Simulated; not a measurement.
# Charge state +1 of O_N in GaN (P6_3mc), part 2 of 2

Aim: the structure, spin and electronic states of O_N in GaN (P6_3mc) with charge +1. The model is a cell of 72 host atoms with 1 N taken out and 1 O put in.

Plane-wave PAW DFT, r2SCAN; relaxation and single points of a defect supercell at fixed charge in a uniform background.

So far: The starting structure; Geometry, r2SCAN.

**2. Geometry, r2SCAN (continued)**

Level of this step: plane-wave PAW DFT, r2SCAN; relaxation of all atoms of a defect supercell at fixed charge in a uniform background; PAW set soft_1.

Relaxation path:

```csv
step,energy less that of the first step (eV),largest force component (eV/Å)
1,0.0000,2.0268
2,-1.3976,0.9194
3,-1.9081,0.0479
4,-1.9090,0.0179
```

The atoms that moved most (Å, from the sites as typed, ahead of the random displacement, the mean shift of all atoms taken out):

```csv
atom,dx,dy,dz,length
Ga33,0.003,-0.003,-0.089,0.089
Ga34,-0.069,0.041,0.026,0.085
Ga58,0.062,0.040,0.025,0.078
Ga26,-0.004,-0.073,0.025,0.077
N36,0.004,-0.003,0.015,0.015
N28,0.003,-0.003,0.015,0.015
Ga25,0.011,-0.006,-0.008,0.015
Ga57,0.010,-0.008,-0.008,0.015
```

The largest force component ends at 0.0179 eV/Å, within the tolerance of 0.02 eV/Å. The energy fell by 1.91 eV, counted from the randomly displaced start.

Neighbours of O35 at the end:

```csv
atom,distance (Å)
Ga26,2.024
Ga58,2.025
Ga34,2.027
Ga33,2.042
N36,3.161
N40,3.164
N60,3.167
N28,3.168
N64,3.169
N32,3.170
N27,3.173
N59,3.174
N67,3.175
N3,3.176
N11,3.176
N43,3.177
```

**3. Single point on the relaxed structure**

Defect states can disperse in a cell of this size, so the energy is taken again at a 2×2×2 shifted mesh, on the relaxed structure. This run also reports how far each state near the gap is spread.

The sampling is now a 2×2×2 shifted mesh.

qp1.point/input.yaml

```yaml
crystal:
  checkpoint: "../qp1.relax.run"
  host: checkpoint
total_charge: 1
basis:
  ecutwfc: 500
  xc_grid: 2
hamiltonian:
  xc: r2scan
  pseudopotentials: { kind: paw, paw: { folder: soft_1 } }
kpoints:
  mp_grid: { grid: [2, 2, 2], shift: [0.5, 0.5, 0.5] }
scf:
  occupations: { method: fermi_dirac, width: 0.01 }
  max_iter: 100
output:
  forces: true
  eigenvalues: true
  charged_corrections:
    epsilon: [5.83, 5.83, 6.02]
    static_epsilon: [10.1, 10.1, 11.19]
    defect_position: [0.555556, 0.444444, 0.437947]
  eigenstates: { localisation: true }
  populations: true
  band_densities: [{ bands: [v1, v1] }, { bands: [c1, c1] }]
  write_density: true
  write_potential: true
  volumetric_format: npy
checkpoint:
  read: "../qp1.relax.run"
  write: "../qp1.point.run"
  compress: false
  write_wavefunctions: false
  write_every: 100000
```

Started as:

```sh
dft run input.yaml --threads 8 --pin off --max-ram 15073MiB --backend cpu --events-out ev --progress --plain --runs-dir out
```

Numbers of over 12 decimals in the logs are rounded to 6 here.

What it wrote:

```text
[...]
crystal.checkpoint: the structure is that of <dir>, a `relax` run, at its step 4: its result, under r2scan at a charge of 1 e; 72 atoms read, 0 with a starting moment; crystal.structure_sha256 for this input is
[...]
Crystal: 72 atoms, lattice volume = 818.845 Å³
Basis set: ecut = 500 eV, 20899 PW (Γ), exchange–correlation on 144×144×160 points (8 copies of the dense FFT grid, shifted against one another)
Bands: 396, of which v1, the nominal top of the filled ones, is band 324 counted from 1 (323 counted from 0)
Symmetry: 1 space group operations
[...]
k-points: 4 of 8 (time reversal used)
[...]
Stability of the state it starts from, as read at its close in the unpolarized treatment: not read negative (Ritz values of 1 − χ₀K, real part plus size of imaginary part, from 1.0 to 1.4, by its mixing steps under no symmetry)
[...]
SCF iter   7: F=-150544.414955 eV  HF=-150544.414955 eV  |F-HF|=5.13e-8  |Δ(HF+E_count)|=   5.61e-8  Δρ=3.51e-6  dr2=7.99e-8  dr2_τ=9.88e-9  ethr=1.54e-11  ⟨swp⟩=8.0  Hψ=10850  notcnv=0
SCF 1 converged in 7 iterations: F = -150544.414955 eV  dr2 = 7.99e-8
[...]
SCF converged after 7 iterations
Free energy (F): -150544.414955 eV
[...]
Internal energy: -150544.414955 eV  (E = F + TS)
E sigma→0 (E₀):  -150544.414955 eV
Fermi energy:    10.936242 eV
[...]
--- Forces (eV/Å), atoms counted from 1 ---
  atom   1  Ga    -0.00889165     0.00693542     0.00141865
  atom   2  Ga     0.00822593    -0.01307546     0.00457986
  [... 23 atoms left out ...]
  atom  26  Ga     0.01293470    -0.02177246    -0.00097366
  atom  27  N      0.01080057    -0.01615610    -0.00153823
  atom  28  N     -0.00651492     0.02027799    -0.00437308
  [... 3 atoms left out ...]
  atom  32  N     -0.00863687     0.01160735    -0.00729897
  atom  33  Ga    -0.00760690     0.00817912    -0.01043113
  atom  34  Ga     0.00457230    -0.00894883    -0.00931293
  atom  35  O     -0.00356038    -0.00167999    -0.00228271
  atom  36  N     -0.00892974     0.01109161     0.00265269
  [... 3 atoms left out ...]
  atom  40  N     -0.00931557     0.01035927    -0.00834319
  [... 17 atoms left out ...]
  atom  58  Ga     0.01912277    -0.00026987     0.00058551
  [... 14 atoms left out ...]
  max |Σ_I F_I| component: 1.03e-2 eV/Å
[...]
F Makov-Payne    = n/a  (the rows are of the electrons' constant alone; dft place-levels tells what screens the charge)
[...]
--- Band table (eV) ---
[...]
[... further k-points left out ...]
--- Löwdin populations: 72 sites ---
  site symbol       q [e]
     0     Ga     12.1377
     1     Ga     12.1386
  [... 23 atoms left out ...]
    25     Ga     12.0904
    26      N      5.8111
    27      N      5.8124
  [... 3 atoms left out ...]
    31      N      5.8112
    32     Ga     12.0904
    33     Ga     12.0906
    34      O      6.6728
    35      N      5.8125
  [... 3 atoms left out ...]
    39      N      5.8112
  [... 17 atoms left out ...]
    57     Ga     12.0904
  [... 14 atoms left out ...]
  spilling = 0.001708 (of n_electrons = 648.000000)
--- Band densities, each state counted as filled ---
  window                                       electrons  max residual (eV)  cut levels
  bands: [v1, v1]                               2.000000             3.3e-9           0
  bands: [c1, c1]                               2.000000             1.7e-4           0
```

The job ended after 1.9 min (8 threads of Arm Neoverse V1, shared host; peak memory 7.4 GiB).

In the SCF lines HF is the Harris–Foulkes energy and dr2 the Hartree energy of the density residual, in eV; the loop may stop once dr2 is under the threshold and the program's other checks hold. Hψ counts applications of the Hamiltonian.

Under r2SCAN at a 2×2×2 shifted mesh the largest force component on this structure is 0.02 eV/Å.

From eigenstates.tsv, first k-point; energies on the run's zero. The participation number counts the atoms that a state is spread over, of 72; bands count from 0.

```csv
spin,band,energy (eV),occupation,participation,largest share on,share
both,318,8.768,2.00,41.4,N71,0.04
both,319,8.832,2.00,41.1,N31,0.05
both,320,8.847,2.00,45.6,N15,0.04
both,321,8.900,2.00,40.4,N12,0.04
both,322,9.100,2.00,44.6,N55,0.03
both,323,9.154,2.00,42.7,N23,0.04
both,324,13.126,0.00,51.7,O35,0.06
both,325,13.791,0.00,44.0,O35,0.07
both,326,14.083,0.00,60.1,N59,0.03
both,327,14.199,0.00,53.2,Ga37,0.04
both,328,14.421,0.00,68.2,Ga50,0.02
```

Under r2SCAN at the first k-point of a 2×2×2 shifted mesh, the highest filled state is spread over 43 of 72 atoms, and the lowest empty one, 3.97 eV above it, is spread over 52 of 72 atoms.

Valence electrons by atom (Löwdin), nearest atoms first, with the excess over far atoms of the same element, which can also hold differences between inequivalent host sites (the log counts sites from 0):

```csv
atom,distance from the centre (Å),electrons,excess
O35,0.01,6.673,-
Ga26,2.02,12.090,-0.049
Ga34,2.03,12.091,-0.048
Ga58,2.03,12.090,-0.049
Ga33,2.04,12.090,-0.049
N36,3.16,5.813,0.001
N40,3.16,5.811,-0.001
N28,3.17,5.812,0.000
```

Smooth density of the highest filled band in the ac plane at fractional y = 0.444, through the centre, with atoms of Ga and N and O within 0.45 Å of it.

Ten steps, logarithmic in the rise over the least value, from '0' (0.00 × 1e-2 Å⁻³) to '9' (4.18 × 1e-2 Å⁻³), each cell a mean:
```
412578786422578786312578786
412589997412589897412589997
311466565311356465211466565
100121022100121012100121022
011001210000001110000001210
233226751232125641222226751
455424532454314532455424532
555420013555310002455420013
344310002343210001344310002
121100000111100000111100000
000000000000000000000000000
000122112100000000001121121
100256554210024431001355554
200357764210136552001367764
100134332100012121001234332
000000000000000000000010000
011001110010000000011001110
233226642232224531222226742
455424532454324532344424532
455420013454310002455420013
343210001333200001233210002
111000000111000000011000000
000110011000110001000110011
212343244211343233211343244
```
Columns run along a (9.5 Å), rows up along c (10.4 Å). Atoms in or near the plane, at fractional coordinates: Ga at (0.22, 0.25), N at (0.22, 0.44), Ga at (0.22, 0.75), N at (0.22, 0.94), Ga at (0.56, 0.24), O at (0.56, 0.44), Ga at (0.56, 0.75), N at (0.56, 0.94), Ga at (0.89, 0.25), N at (0.89, 0.44), Ga at (0.89, 0.75), N at (0.89, 0.94).

Smooth density of the lowest empty band in the ac plane at fractional y = 0.444, through the centre, with atoms of Ga and N and O within 0.45 Å of it.

Ten even steps from '_' (-1.50 × 1e-2 Å⁻³) to '@' (9.32 × 1e-2 Å⁻³), each cell a mean:
```
..........::--::............::--::............----::..
..........::----............----::..........::----::..
..........::::..............::::..............::::....
......................................................
......................................................
............__................__................__....
......................................................
......................................................
......................................................
......................................................
....................::::::::......::::::::............
..::................::::::..........::::::............
..........--==--....::::....++##--..::::::..::==--::..
........::--++==....::::..::%%@@++....::....::++==::..
..........::::::......::....::--::....::......::::....
......................::::::......::::................
........................::::::::::::::................
............__............::..__..::............__....
..............................__......................
......................................................
......................................................
......................................................
......................................................
......................................................
```
Columns run along a (9.5 Å), rows up along c (10.4 Å). Atoms in or near the plane, at fractional coordinates: Ga at (0.22, 0.25), N at (0.22, 0.44), Ga at (0.22, 0.75), N at (0.22, 0.94), Ga at (0.56, 0.24), O at (0.56, 0.44), Ga at (0.56, 0.75), N at (0.56, 0.94), Ga at (0.89, 0.25), N at (0.89, 0.44), Ga at (0.89, 0.75), N at (0.89, 0.94).

Electrostatic potential energy in the ac plane at fractional y = 0.444, through the centre, with atoms of Ga and N and O within 0.45 Å of it. With pseudopotentials it is smooth inside the atoms' cores, unlike the true potential.

Ten even steps from '0' (-30 eV) to '9' (41 eV), each cell a mean:
```
544540025544540015544540025
555530014555530014555530014
655552235555552235555552235
566554445566554445566554445
555546754555546754555546754
555469984555459984555459984
555458974555458974555458974
555544545555544545555544545
666555555555555555555555555
555555555555555555555555555
555556655555555655555556665
444555455444555455444555455
544540014544540015544530025
555530004555530014555530014
555552235555552235555552235
566554445565554455566554445
555546754555545544555546754
555459984555459984555459984
555458974555459984555458974
555544545555545544555544544
666555555665555455556555555
555555555555555555555555555
555556665555556655555556665
444555455444555455444555455
```
Columns run along a (9.5 Å; values clipped at the 3rd and 97th percentile), rows up along c (10.4 Å). Atoms in or near the plane, at fractional coordinates: Ga at (0.22, 0.25), N at (0.22, 0.44), Ga at (0.22, 0.75), N at (0.22, 0.94), Ga at (0.56, 0.24), O at (0.56, 0.44), Ga at (0.56, 0.75), N at (0.56, 0.94), Ga at (0.89, 0.25), N at (0.89, 0.44), Ga at (0.89, 0.75), N at (0.89, 0.94).

From the caveats of place-levels on the r2SCAN run of this state at a 2×2×2 shifted mesh, each cut to its opening words:

- charge +1: it parts from the run at its places by a charge that spreads by about 2.5 Å along one vector (1.4 Å or more is wide), by its potential at epsilon [5.83, 5.83, [...]

**4. Outcome**

| Property | Result |
| --- | --- |
| charge | +1 |
| total moment | none, the run has no spin polarisation |
| energy gained in the first finished relaxation of this state as set up | 1.91 eV, from the randomly displaced start |
| largest displacement from the ideal sites | 0.09 Å |
| neighbours of O35 | Ga 2.02, Ga 2.02, Ga 2.03, Ga 2.04, N 3.16, N 3.16, N 3.17, N 3.17, N 3.17, N 3.17, N 3.17, N 3.17, N 3.18, N 3.18 Å |
| move of O35 off its site | 0.00 Å |
| highest filled state at the first k-point | spread over 43 of 72 atoms |
| lowest empty state at the first k-point | 3.97 eV above it, spread over 52 of 72 atoms |

In words: At charge +1 the cell relaxes by 1.91 eV from its start (a figure that depends in part on that start) in its first finished relaxation; after the last one (r2SCAN) atoms stand up to 0.09 Å from the ideal sites; at the first k-point the highest filled state is spread over 43 of 72 atoms and the lowest empty one lies 3.97 eV above it. place-levels (r2SCAN) holds charge +1 at 0 μB, and puts (+1/0) at 2.40 eV (with band filling) (no change of the lowest state) above the valence top, with a gap of 2.35 eV. The energy fell by 1.909 eV from the randomly displaced start; against the sites as typed, Ga33 ends farthest off, by 0.09 Å, once the mean shift is taken out. Against a neutral run at the same places, place-levels reads the difference in charge as wide (2.45 Å where it is widest against the cell, wide from 1.43 Å); the carrier so read can be that of either run. Limits: r2SCAN makes the gap too small and tends to spread out bound carriers.

[Logs are printed without paths, hosts, clocks, repeated set-up lines and the standing remarks that a program may print on its own settings, such as how far it seeks lower states.]

[Hosts, paths, dates, database ids (printed as entryN), source tags and the programs' standing remarks are cut or masked in the printed files.]

[A defect's name tells the site on which it was built; relaxed atoms can leave that site.]

[For some hosts the program warned that the k-mesh of the response run may be too coarse for force constants and the static dielectric constant; such warnings are not shown here.]
